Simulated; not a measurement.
# Optical response of a layer of Ga2SO (model structure)

Wanted: the polarisability per area and the absorbance of a Ga2SO (model structure) sheet. The structure is a model built here, which may or may not match a known phase.

Main program and level: unnamed code; DFT, PBE, plane-wave PAW, default files, scalar-relativistic, independent-particle optical response without local fields.

**1. The starting structure**

The cell holds 4 atoms: 2 Ga, 1 S and 1 O. Cell: a = 3.325 Å, b = 3.325 Å, c = 32.229 Å, α = 90.0°, β = 90.0°, γ = 60.0°. The S of the upper face replaced by O in a single layer of GaS. Vacuum lies along c. The height across the vacuum is the one that the program set for its solve, not the one typed.

**2. Relaxation**

Spectra hang on bond lengths, so the cell is first brought to its minimum.

This step: DFT, PBE, plane-wave PAW, default files, scalar-relativistic, relaxation.

Contents of input.yaml:

```yaml
crystal:
  lattice:
    - [3.32504061, 0.0, 0.0]
    - [1.66252031, 2.87956963, 0.0]
    - [0.0, 0.0, 20.56739631]
  atoms:
    - { symbol: Ga, position: [0.66666667, 0.66666667, 0.55464821] }
    - { symbol: Ga, position: [0.66666667, 0.66666667, 0.44535179] }
    - { symbol: S, position: [0.33333333, 0.33333333, 0.39754954] }
    - { symbol: O, position: [0.0, 0.0, 0.60245046] }
  periodic: [true, true, false]
kpoints:
  mp_grid: { grid: [9, 9, 1] }
scf:
  occupations: { method: fermi_dirac, width: 0.05 }
hamiltonian:
  xc: pbe
  pseudopotentials: { kind: paw }
output:
  forces: true
  stress: true
relax:
  f_tol: 0.02
  max_steps: 50
  cell: {}
```

Started as:

```console
> dft run input.yaml --threads 4 --pin off --max-ram 8192MiB --backend cpu --events-out ev --progress --plain --runs-dir out
```

Numbers of over 12 decimals in the logs are rounded to 6 here.

The program printed:

```text
Warning: crystal.periodic: the lattice vector that does not repeat stood 0.000° off the slab's normal, 20.567 Å along it as the deck builds it. The run solves the slab on a vector along the normal, 32.229 Å long, with every atom where it was (on the deck's vector they left 16.35 Å outside them, and the widest stretch free of ions among them is 2.25 Å). A fractional position that the run reports is one of the run's ce [...]
crystal.periodic: the lattice vector that does not repeat stood 0.000° off the slab's normal, 20.567 Å along it as the deck builds it. The run solves the slab on a vector along the normal, 32.229 Å long, with every atom where it was (on the deck's vector they left 16.35 Å outside them, and the widest stretch free of ions among them is 2.25 Å). A fractional position that the run reports is one of the run's cell, which [...]
Engine: dft, x86_64-unknown-linux-gnu
Pseudopotentials: kind: paw
Pseudopotential: Ga, paw, valence charge 13, recommended cutoff 420 eV (normal), Ga.paw
Pseudopotential: S, paw, valence charge 6, recommended cutoff 420 eV (normal), S.paw
Pseudopotential: O, paw, valence charge 6, recommended cutoff 420 eV (normal), O.paw
Functional definition: PBE
  parameter kappa = 0.804
  parameter beta = 0.066725
  exchange = pbe_x(kappa = kappa, mu = beta*pi^2/3)
  correlation = pbe_c(beta = beta)
Crystal: 4 atoms, lattice volume = 308.578 Å³
Basis set: ecut = 420 eV, 6095 PW (Γ), exchange–correlation on 48×48×432 points (8 copies of the dense FFT grid, shifted against one another)
Bands: 23, of which v1, the nominal top of the filled ones, is band 19 counted from 1 (18 counted from 0)
Symmetry: 6 space group operations
Space group: P3m1 (ITA 156), of the structure as read, at distance tolerance 6.8e-5 Å
k-points: 12 of 81 (time reversal used)
Non-local potential: Ga, projectors of the file, l = 0: 2, l = 1: 2, l = 2: 3, l = 3: 1
Non-local potential: S, projectors of the file, l = 0: 2, l = 1: 2, l = 2: 2
Non-local potential: O, projectors of the file, l = 0: 2, l = 1: 2, l = 2: 1
PAW form: soft (Blöchl's): semilocal exchange-correlation on the pseudo side does not see the compensation charge
PAW one-centre angular grid: Ga, 590 points (default); XC on 64 Gauss nodes
PAW one-centre angular grid: S, 110 points (default); XC on 64 Gauss nodes
PAW one-centre angular grid: O, 110 points (default); XC on 64 Gauss nodes
Initial density: superposition of atomic densities (neutral atoms: chi_scale 0, normalization atom), corrected by the library's trained network
Initial wavefunctions: pseudopotential atomic-orbital guess
Functional: x = pbe(κ = 0.804, μ = 0.219515), c = pbe(β = 0.066725)
SCF iter   1: F=—  HF=-9035.554105 eV  |F-HF|=—  |Δ(HF+E_count)|=         —  Δρ=1.47e-3  dr2=1.00e-2  ethr=1.77e-3  ⟨swp⟩=11.8  Hψ=2081  notcnv=0
preconditioner: auto → Resta (q_TF=auto, 1.924 Å⁻¹)  ε∞=1.8  [insulator: Δε(μ)=2.386 eV  Ē_g=14.727 eV  σ=0.050 eV  W_gap=1.00  n_scr=18 (ndim 8)  ℏωp=13.0 eV  f_vac=0.767  D(μ)=0.00/eV (n_scr^D=0)  ε∞_Penn≈1.8  vacuum switching on, ρ_ref=1.6e-2 e/Å³]
SCF iter   2: F=—  HF=-9035.552884 eV  |F-HF|=—  |Δ(HF+E_count)|=   1.22e-3  Δρ=1.43e-3  dr2=1.23e-2  ethr=2.64e-5  ⟨swp⟩=3.3  Hψ=865  notcnv=0
SCF iter   3: F=—  HF=-9035.552238 eV  |F-HF|=—  |Δ(HF+E_count)|=   6.46e-4  Δρ=9.12e-4  dr2=6.02e-3  ethr=2.64e-5  ⟨swp⟩=2.3  Hψ=409  notcnv=0
SCF iter   4: F=—  HF=-9035.551963 eV  |F-HF|=—  |Δ(HF+E_count)|=   2.75e-4  Δρ=4.02e-4  dr2=9.59e-4  ethr=1.58e-5  ⟨swp⟩=1.9  Hψ=321  notcnv=0
SCF iter   5: F=—  HF=-9035.551995 eV  |F-HF|=—  |Δ(HF+E_count)|=   3.20e-5  Δρ=8.60e-5  dr2=4.14e-5  ethr=2.52e-6  ⟨swp⟩=2.8  Hψ=470  notcnv=0
SCF iter   6: F=—  HF=-9035.552006 eV  |F-HF|=—  |Δ(HF+E_count)|=   1.08e-5  Δρ=5.21e-5  dr2=1.50e-5  ethr=1.09e-7  ⟨swp⟩=3.1  Hψ=620  notcnv=0
SCF iter   7: F=—  HF=-9035.552005 eV  |F-HF|=—  |Δ(HF+E_count)|=   8.87e-7  Δρ=2.00e-5  dr2=1.12e-6  ethr=3.94e-8  ⟨swp⟩=2.9  Hψ=517  notcnv=0
SCF iter   8: F=—  HF=-9035.552005 eV  |F-HF|=—  |Δ(HF+E_count)|=   3.42e-7  Δρ=1.05e-5  dr2=2.83e-7  ethr=2.96e-9  ⟨swp⟩=3.1  Hψ=627  notcnv=0
SCF iter   9: F=-9035.552005 eV  HF=-9035.552005 eV  |F-HF|=3.52e-8  |Δ(HF+E_count)|=   1.38e-7  Δρ=3.24e-6  dr2=2.56e-8  ethr=2.63e-10  ⟨swp⟩=6.5  Hψ=1455  notcnv=0
SCF 1 converged in 9 iterations: F = -9035.552005 eV  dr2 = 2.56e-8
  greatest PAW one-centre occupation: 0.995 electrons in one spin orbital (limit 2), on the Ga atom at site 0 (counted from 0), in its partial waves of l = 2
relax step   1: F+E_penalty+E_count = -9035.55200494 eV  Δ(F+E_penalty+E_count) = +0.000e0 eV  max|allowed force component| = 5.232e0 eV/Å  Δτ_max = 0.0000 Å  P = +4.808 N/m  Ω = 308.578 Å³  fix = [c, alpha, beta]  reactions: c +0.000 N/m  (9 SCF iters, dr2 threshold 1.00e-7 eV, accepted)
Crystal: 4 atoms, lattice volume = 321.699 Å³
Basis set: ecut = 420 eV, 6311 PW (Γ), exchange–correlation on 48×48×432 points (8 copies of the dense FFT grid, shifted against one another)
Initial density: handed on by an earlier stage of this run
Initial wavefunctions: those handed on with the density
iter 1 solved again at ethr=2.33e-3 eV; its pass at ethr=3.10e-3 eV (dr2=8.84e-1 eV) is discarded
SCF iter   1: F=—  HF=-9036.883778 eV  |F-HF|=—  |Δ(HF+E_count)|=         —  Δρ=1.27e-2  dr2=8.87e-1  ethr=2.33e-3  ⟨swp⟩=1.9  Hψ=2117  notcnv=0
preconditioner: auto → Resta (q_TF=auto, 1.911 Å⁻¹)  ε∞=1.7  [insulator: Δε(μ)=2.009 eV  Ē_g=14.773 eV  σ=0.050 eV  W_gap=1.00  n_scr=18 (ndim 8)  ℏωp=12.8 eV  f_vac=0.765  D(μ)=0.00/eV (n_scr^D=0)  ε∞_Penn≈1.7  vacuum switching on, ρ_ref=1.6e-2 e/Å³]
SCF iter   2: F=—  HF=-9036.758431 eV  |F-HF|=—  |Δ(HF+E_count)|=   1.25e-1  Δρ=7.33e-3  dr2=6.91e-1  ethr=2.33e-3  ⟨swp⟩=5.2  Hψ=841  notcnv=0
SCF iter   3: F=—  HF=-9036.695107 eV  |F-HF|=—  |Δ(HF+E_count)|=   6.33e-2  Δρ=4.61e-3  dr2=1.75e-1  ethr=1.82e-3  ⟨swp⟩=4.2  Hψ=560  notcnv=0
SCF iter   4: F=—  HF=-9036.673429 eV  |F-HF|=—  |Δ(HF+E_count)|=   2.17e-2  Δρ=2.22e-3  dr2=1.75e-2  ethr=4.61e-4  ⟨swp⟩=2.9  Hψ=498  notcnv=0
SCF iter   5: F=—  HF=-9036.671658 eV  |F-HF|=—  |Δ(HF+E_count)|=   1.77e-3  Δρ=7.80e-4  dr2=8.00e-4  ethr=4.61e-5  ⟨swp⟩=2.8  Hψ=517  notcnv=0
SCF iter   6: F=—  HF=-9036.671940 eV  |F-HF|=—  |Δ(HF+E_count)|=   2.82e-4  Δρ=2.26e-4  dr2=8.61e-5  ethr=2.11e-6  ⟨swp⟩=2.4  Hψ=536  notcnv=0
SCF iter   7: F=—  HF=-9036.671980 eV  |F-HF|=—  |Δ(HF+E_count)|=   3.95e-5  Δρ=7.91e-5  dr2=1.13e-5  ethr=2.27e-7  ⟨swp⟩=2.8  Hψ=561  notcnv=0
SCF iter   8: F=—  HF=-9036.671984 eV  |F-HF|=—  |Δ(HF+E_count)|=   4.42e-6  Δρ=1.83e-5  dr2=1.37e-6  ethr=2.97e-8  ⟨swp⟩=3.0  Hψ=657  notcnv=0
[...]
iter 1 solved again at ethr=2.32e-4 eV; its pass at ethr=3.10e-3 eV (dr2=8.83e-2 eV) is discarded
SCF iter   1: F=—  HF=-9036.749204 eV  |F-HF|=—  |Δ(HF+E_count)|=         —  Δρ=3.49e-3  dr2=8.81e-2  ethr=2.32e-4  ⟨swp⟩=2.0  Hψ=2054  notcnv=0
preconditioner: auto → Resta (q_TF=auto, 1.915 Å⁻¹)  ε∞=1.8  [insulator: Δε(μ)=1.675 eV  Ē_g=14.750 eV  σ=0.050 eV  W_gap=1.00  n_scr=18 (ndim 8)  ℏωp=12.8 eV  f_vac=0.762  D(μ)=0.00/eV (n_scr^D=0)  ε∞_Penn≈1.8  vacuum switching on, ρ_ref=1.6e-2 e/Å³]
SCF iter   2: F=—  HF=-9036.756887 eV  |F-HF|=—  |Δ(HF+E_count)|=   7.68e-3  Δρ=3.26e-3  dr2=1.76e-1  ethr=2.32e-4  ⟨swp⟩=4.8  Hψ=589  notcnv=0
SCF iter   3: F=—  HF=-9036.738032 eV  |F-HF|=—  |Δ(HF+E_count)|=   1.89e-2  Δρ=1.64e-3  dr2=3.27e-3  ethr=2.32e-4  ⟨swp⟩=3.6  Hψ=490  notcnv=0
SCF iter   4: F=—  HF=-9036.737170 eV  |F-HF|=—  |Δ(HF+E_count)|=   8.62e-4  Δρ=6.35e-4  dr2=1.06e-3  ethr=8.60e-6  ⟨swp⟩=2.9  Hψ=573  notcnv=0
SCF iter   5: F=—  HF=-9036.737091 eV  |F-HF|=—  |Δ(HF+E_count)|=   7.89e-5  Δρ=1.26e-4  dr2=3.94e-5  ethr=2.78e-6  ⟨swp⟩=2.8  Hψ=509  notcnv=0
SCF iter   6: F=—  HF=-9036.737072 eV  |F-HF|=—  |Δ(HF+E_count)|=   1.97e-5  Δρ=4.43e-5  dr2=4.14e-6  ethr=1.04e-7  ⟨swp⟩=2.8  Hψ=592  notcnv=0
SCF iter   7: F=-9036.737074 eV  HF=-9036.737074 eV  |F-HF|=1.45e-7  |Δ(HF+E_count)|=   2.27e-6  Δρ=1.14e-5  dr2=3.00e-7  ethr=1.05e-9  ⟨swp⟩=5.4  Hψ=1733  notcnv=0
SCF 3 converged in 7 iterations: F = -9036.737074 eV  dr2 = 3.00e-7
relax step   3: F+E_penalty+E_count = -9036.73707380 eV  Δ(F+E_penalty+E_count) = -6.509e-2 eV  max|allowed force component| = 2.376e-1 eV/Å  Δτ_max = 0.0822 Å  P = -0.026 N/m  Ω = 317.501 Å³  energy of the carried Pulay correction = -2.631e-3 eV  fix = [c, alpha, beta]  reactions: c -0.000 N/m  (7 SCF iters, dr2 threshold 4.00e-7 eV, accepted)
[...]
relax step   4: F+E_penalty+E_count = -9036.74003737 eV  Δ(F+E_penalty+E_count) = -2.964e-3 eV  max|allowed force component| = 5.042e-2 eV/Å  Δτ_max = 0.0138 Å  P = +0.016 N/m  Ω = 317.499 Å³  energy of the carried Pulay correction = -2.631e-3 eV  fix = [c, alpha, beta]  reactions: c +0.000 N/m  (6 SCF iters, dr2 threshold 4.00e-7 eV, accepted)
[...]
relax step   5: F+E_penalty+E_count = -9036.74013666 eV  Δ(F+E_penalty+E_count) = -9.929e-5 eV  max|allowed force component| = 3.542e-3 eV/Å  Δτ_max = 0.0032 Å  P = +0.011 N/m  Ω = 317.692 Å³  energy of the carried Pulay correction = -2.687e-3 eV  fix = [c, alpha, beta]  reactions: c +0.000 N/m  (5 SCF iters, dr2 threshold 1.59e-7 eV, accepted)
[...]
relax step   6: F+E_penalty+E_count = -9036.74323546 eV  Δ(F+E_penalty+E_count) = -3.099e-3 eV  max|allowed force component| = 3.617e-3 eV/Å  Δτ_max = 0.0000 Å  P = +0.066 N/m  Ω = 317.692 Å³  fix = [c, alpha, beta]  reactions: c +0.000 N/m  stress off target by 6.57e-2 N/m on what of the cell is left free  SCF on the basis re-selected at this cell (its energy is not comparable with the rows above)  (9 SCF iters)
[...]
relax step   7: F+E_penalty+E_count = -9036.74316647 eV  Δ(F+E_penalty+E_count) = +6.899e-5 eV  max|allowed force component| = 5.516e-4 eV/Å  Δτ_max = 0.0010 Å  P = +0.006 N/m  Ω = 318.006 Å³  energy of the carried Pulay correction = -9.209e-5 eV  fix = [c, alpha, beta]  reactions: c +0.000 N/m  (6 SCF iters, dr2 threshold 5.34e-9 eV, accepted)
iter 1 solved again at ethr=7.94e-7 eV; its pass at ethr=3.10e-3 eV (dr2=3.02e-4 eV) is discarded
SCF iter   1: F=—  HF=-9036.742849 eV  |F-HF|=—  |Δ(HF+E_count)|=         —  Δρ=2.54e-5  dr2=5.22e-8  ethr=7.94e-7  ⟨swp⟩=5.0  Hψ=2955  notcnv=0
eigensolver tolerance schedule: the retry pair's looser diagonalisation over-reported the residual by 5773.87 of it (diagonalisation noise at an unbounded share of the residual, at the tolerance the schedule requests for it); recorded, not acted on — ethr = c·dr2/N_el stays at c = 1.0e-1
preconditioner: auto → Resta (q_TF=auto, 1.915 Å⁻¹)  ε∞=1.8  [insulator: Δε(μ)=1.378 eV  Ē_g=14.722 eV  σ=0.050 eV  W_gap=1.00  n_scr=18 (ndim 8)  ℏωp=12.8 eV  f_vac=0.762  D(μ)=0.00/eV (n_scr^D=0)  ε∞_Penn≈1.8  vacuum switching on, ρ_ref=1.6e-2 e/Å³]
SCF iter   2: F=—  HF=-9036.743088 eV  |F-HF|=—  |Δ(HF+E_count)|=   2.39e-4  Δρ=1.28e-5  dr2=3.31e-8  ethr=1.37e-10  ⟨swp⟩=4.9  Hψ=993  notcnv=0
SCF iter   3: F=—  HF=-9036.743204 eV  |F-HF|=—  |Δ(HF+E_count)|=   1.16e-4  Δρ=5.97e-6  dr2=6.48e-8  ethr=8.70e-11  ⟨swp⟩=2.4  Hψ=503  notcnv=0
SCF iter   4: F=—  HF=-9036.743253 eV  |F-HF|=—  |Δ(HF+E_count)|=   4.84e-5  Δρ=1.94e-6  dr2=7.14e-9  ethr=8.70e-11  ⟨swp⟩=3.2  Hψ=407  notcnv=0
SCF iter   5: F=—  HF=-9036.743264 eV  |F-HF|=—  |Δ(HF+E_count)|=   1.08e-5  Δρ=3.45e-7  dr2=1.15e-10  ethr=1.88e-11  ⟨swp⟩=2.7  Hψ=490  notcnv=0
SCF iter   6: F=—  HF=-9036.743264 eV  |F-HF|=—  |Δ(HF+E_count)|=   9.27e-7  Δρ=6.69e-8  dr2=2.36e-11  ethr=1.00e-12  ⟨swp⟩=3.0  Hψ=539  notcnv=0
SCF iter   7: F=-9036.743265 eV  HF=-9036.743264 eV  |F-HF|=1.70e-8  |Δ(HF+E_count)|=   5.33e-9  Δρ=3.67e-8  dr2=4.02e-12  ethr=1.00e-12  ⟨swp⟩=8.6  Hψ=1718  notcnv=0
SCF 8 converged in 7 iterations: F = -9036.743265 eV  dr2 = 4.02e-12
relax step   8: F+E_penalty+E_count = -9036.74326450 eV  Δ(F+E_penalty+E_count) = -9.803e-5 eV  max|allowed force component| = 5.673e-4 eV/Å  Δτ_max = 0.0000 Å  P = +0.007 N/m  Ω = 318.006 Å³  fix = [c, alpha, beta]  reactions: c +0.000 N/m  stress off target by 7.08e-3 N/m on what of the cell is left free  SCF on the basis re-selected at this cell (its energy is not comparable with the rows above)  (7 SCF iters)
basis re-selected at this cell: Δ(F+E_penalty+E_count) = -9.803e-5 eV, ΔP = +0.001 N/m vs the last step (what re-selecting the basis moved, of the pressure what is left beyond the Pulay correction that the steps carried, after the strain that the cell walked since its last selection, with what the two solves' SCF thresholds leave and, on support functions, any second-order correction that the steps lacked; it is no m [...]
SCF converged after 7 iterations
Free energy (F): -9036.743265 eV
Harris-Foulkes:  -9036.743264 eV  (|F-HF|=1.70e-8)
Internal energy: -9036.743264 eV  (E = F + TS)
E sigma→0 (E₀):  -9036.743264 eV
Entropy (-TS):   -0.000000 eV (-0.000 meV/atom)
Fermi energy:    -5.359744 eV
--- Per-component energies (eV) ---
  E_band       = -614.967058
  E_kinetic    = 510.606795
  E_local      = -86103.519849  (includes V_loc(G=0)·N_el)
  E_nonlocal   = 929.519605
  E_hartree    = 42606.362801
  E_xc         = -307.347347
  E_vxc        = -295.324467  (∫ρ·V_xc dr)
  E_paw        = -4739.370556  (= ΣΔE_a)
  E_vpaw       = -868.977204  (= ΣTr[D̂ρ^β])
  E_aug_tail   = 0.002125  (compensation charges beyond the density's cutoff)
  E_ewald      = 38067.003162
  E_smearing   = -0.000000  (= −TS)
  E_closure    = -0.000000  (closes the sum)
  Σ components = -9036.743265   (vs F -9036.743265, Δ=0.00e0)
--- Forces (eV/Å), atoms counted from 1 ---
  atom   1  Ga     0.00000000     0.00000000    -0.00047614
  atom   2  Ga     0.00000000    -0.00000000    -0.00050086
  atom   3  S      0.00000000     0.00000000     0.00056679
  atom   4  O      0.00000000     0.00000000     0.00040834
  max |Σ_I F_I| component: 1.87e-6 eV/Å
--- 2D stress c σ (N/m, compression-positive) ---
        0.007079       0.000000       0.000000
        0.000000       0.007079       0.000000
        0.000000       0.000000       0.000000
  P = ½ c Tr σ = 0.0071 N/m
--- Relaxed structure (6 steps of the walk, 6 accepted, 2 SCFs on fresh bases) ---
  F+E_penalty+E_count = -9036.74326450 eV   max|allowed force component| = 5.673e-4 eV/Å   (the final SCF, on the basis selected at the relaxed cell)
  cell:  # Å, volume = 318.0061 Å³
    - [3.375453, -2.930518349693276e-9, 0]
    - [1.687726, 2.923228, 0]
    - [0, 0, 32.228557]
  atoms:
    - { symbol: Ga, position: [0.666667, 0.666667, 0.362529] }
    - { symbol: Ga, position: [0.666667, 0.666667, 0.285471] }
    - { symbol: S, position: [0.333333, 0.333333, 0.248243] }
    - { symbol: O, position: [-2.422550403003085e-19, -1.4708403167720014e-17, 0.380102] }
```

Elapsed: 16 s, on 4 threads of AMD EPYC 7R13 (Zen 3), shared host; peak memory 0.65 GiB.

With the open boundary the program solves in a cell lengthened to 32.2 Å along the normal; volumes below are of that cell.

Step by step:

| step | energy less that of the first step (eV) | largest force component (eV/Å) | volume (Å³) |
| --- | --- | --- | --- |
| 1 | 0.0000 | 5.2319 | 308.58 |
| 2 | -1.1200 | 1.0137 | 321.70 |
| 3 | -1.1851 | 0.2376 | 317.50 |
| 4 | -1.1880 | 0.0504 | 317.50 |
| 5 | -1.1881 | 0.0035 | 317.69 |
| 6* | -1.1912 | 0.0036 | 317.69 |
| 7 | -1.1912 | 0.0006 | 318.01 |
| 8* | -1.1913 | 0.0006 | 318.01 |

Relaxation steps marked * repeat the geometry before them on a plane-wave basis chosen anew for their cell, so energy and pressure can jump there.

Forces are held to the 6 operations that the run works with; a distortion that breaks them can't arise in this run.

| cell as run | before | after | change |
| --- | --- | --- | --- |
| a (Å) | 3.325 | 3.375 | +1.5 % |
| b (Å) | 3.325 | 3.375 | +1.5 % |

The atoms that moved most (Å, along periodic axes as changes of fractional coordinates times the final cell, across vacuum about the mean position):

| atom | dx | dy | dz | length |
| --- | --- | --- | --- | --- |
| Ga1 | 0.000 | 0.000 | 0.276 | 0.276 |
| S3 | 0.000 | 0.000 | -0.176 | 0.176 |
| O4 | 0.000 | 0.000 | -0.141 | 0.141 |
| Ga2 | 0.000 | 0.000 | 0.041 | 0.041 |

The relaxed structure:

```cif
data_structure
_symmetry_space_group_name_H-M 'P 1'
_symmetry_Int_Tables_number 1
_cell_length_a 3.3755
_cell_length_b 3.3755
_cell_length_c 32.2286
_cell_angle_alpha 90.000
_cell_angle_beta 90.000
_cell_angle_gamma 60.000
_cell_volume 318.01
loop_
_atom_site_label
_atom_site_type_symbol
_atom_site_fract_x
_atom_site_fract_y
_atom_site_fract_z
_atom_site_occupancy
Ga1 Ga 0.66667 0.66667 0.36253 1
Ga2 Ga 0.66667 0.66667 0.28547 1
S3 S 0.33333 0.33333 0.24824 1
O4 O 0.00000 0.00000 0.38010 1
```

The relaxation ends with a largest force component of 5.7e-4 eV/Å.

(Continued in part 2 of 2.)

[Logs are printed without paths, hosts, clocks, repeated set-up lines and the standing remarks that a program may print on its own settings, such as how far it seeks lower states.]

[Hosts, paths, dates, database ids (printed as entryN), source tags and the programs' standing remarks are cut or masked in the printed files.]
